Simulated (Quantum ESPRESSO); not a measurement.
The Mg K edge of atom 1 in MgO (Periclase, Fm-3m), with 6 O at 2.11 Å (octahedral, site symmetry m-3m), was computed in 3 ways: excited-electron core hole (neutral cell), full core hole (charged cell) and no core hole. Program and functional: Quantum ESPRESSO XSpectra, PBE, Lorentzian half width 0.4 eV; cells of 2 and 16 atoms (the run without a hole in the smaller).

Each run is counted from its own lowest empty level or Fermi level and scaled to a mean of 1 over its first 20 eV. (XSpectra's own axis starts at xe0, in the gap; it has been shifted.)

| E (eV) | run 1 | run 2 | run 3 |
| --- | --- | --- | --- |
| -2.0 | 0.04 | 0.02 | 0.03 |
| -1.0 | 0.06 | 0.03 | 0.04 |
| 0.0 | 0.10 | 0.04 | 0.06 |
| 1.0 | 0.22 | 0.06 | 0.10 |
| 2.0 | 0.78 | 0.12 | 0.20 |
| 3.0 | 1.27 | 0.33 | 0.73 |
| 4.0 | 1.21 | 0.52 | 1.33 |
| 5.0 | 0.93 | 0.63 | 1.45 |
| 6.0 | 0.85 | 0.49 | 1.22 |
| 7.0 | 1.86 | 0.56 | 0.82 |
| 8.0 | 1.54 | 0.84 | 1.57 |
| 9.0 | 2.02 | 0.98 | 1.69 |
| 10.0 | 2.47 | 1.01 | 2.03 |
| 11.0 | 1.42 | 1.46 | 2.21 |
| 12.0 | 0.69 | 3.37 | 1.71 |
| 13.0 | 0.68 | 2.79 | 0.76 |
| 14.0 | 0.59 | 1.95 | 0.67 |
| 15.0 | 0.45 | 1.28 | 0.53 |
| 16.0 | 0.50 | 0.89 | 0.46 |
| 17.0 | 0.58 | 0.69 | 0.50 |
| 18.0 | 0.65 | 0.91 | 0.53 |
| 19.0 | 0.76 | 0.88 | 0.66 |
| 20.0 | 0.83 | 0.95 | 0.89 |
| 21.0 | 0.81 | 1.33 | 0.74 |
| 22.0 | 0.81 | 1.22 | 0.79 |
| 23.0 | 0.91 | 1.34 | 0.86 |
| 24.0 | 0.69 | 1.47 | 0.99 |
| 25.0 | 0.38 | 1.22 | 0.80 |
| 26.0 | 0.42 | 0.65 | 0.44 |
| 27.0 | 0.46 | 0.75 | 0.43 |
| 28.0 | 0.39 | 0.60 | 0.42 |
| 29.0 | 0.36 | 0.57 | 0.39 |
| 30.0 | 0.35 | 0.61 | 0.41 |
| 31.0 | 0.31 | 0.39 | 0.32 |
| 32.0 | 0.39 | 0.47 | 0.34 |

The database entry behind the starting cell differs from later determinations by our own check (about 0.1 % long), so it need not match the best structure at ambient conditions.

Question: Which run is which?

Run 1: excited-electron core hole (neutral cell) (area from −2 to 6 eV 5.0, main maxima 3.2 eV (1.38), 7.2 eV (2.03), 10.1 eV (2.52) and 22.8 eV (0.99)). Run 2: no core hole (area from −2 to 6 eV 2.0, main maxima 4.7 eV (0.66), 9.2 eV (0.98), 12.2 eV (3.66), 20.6 eV (1.60) and 21.8 eV (1.28)). Run 3: full core hole (charged cell) (area from −2 to 6 eV 4.7, main maxima 4.5 eV (1.66), 8.5 eV (2.19), 10.5 eV (2.18) and 11.4 eV (2.42)). With each curve scaled to its own mean, the area from −2 to 6 eV with the hole is 5.0 against 2.0, and the centre of weight from −1 to 20 eV moves by -2.8 eV: the hole pulls the absorber's empty states down.

Wall times in the study that this comes from, which may hold more runs than are used here (PBE, MgO, cutoff 47 Ry), all on 8 MPI ranks of Arm Neoverse V2, shared host:

| program | run | atoms | k-mesh | core hole | wall time |
| --- | --- | --- | --- | --- | --- |
| Quantum ESPRESSO's pw.x | SCF | 2 | 11×11×11 | – | 2.6 s |
| Quantum ESPRESSO's xspectra.x | absorption spectrum | 2 | 9×9×9 | – | 5 s |
| Quantum ESPRESSO's pw.x | SCF | 16 | 4×4×4 | FCH | 35 s |
| Quantum ESPRESSO's xspectra.x | absorption spectrum | 16 | 5×5×5 | FCH | 49 s |
| Quantum ESPRESSO's pw.x | SCF | 16 | 4×4×4 | XCH | 23 s |
| Quantum ESPRESSO's xspectra.x | absorption spectrum | 16 | 5×5×5 | XCH | 49 s |

Each time is that of one step. Some steps read the files of earlier runs, which need not all be listed here.

[Hosts, paths, dates, database ids (printed as entryN), source tags and the programs' standing remarks are cut or masked in the printed files.]

[Lists of maxima count a maximum above −3 eV only where it reaches 4 % of the highest in the window and stands out from its surroundings by 2 % of it (1.5 % where it reaches 55 %); shoulders and weaker maxima are passed over, and of the rest the first, up to two pre-edge ones and the few strongest are named.]

[This study's Quantum ESPRESSO runs used version 7.5.]
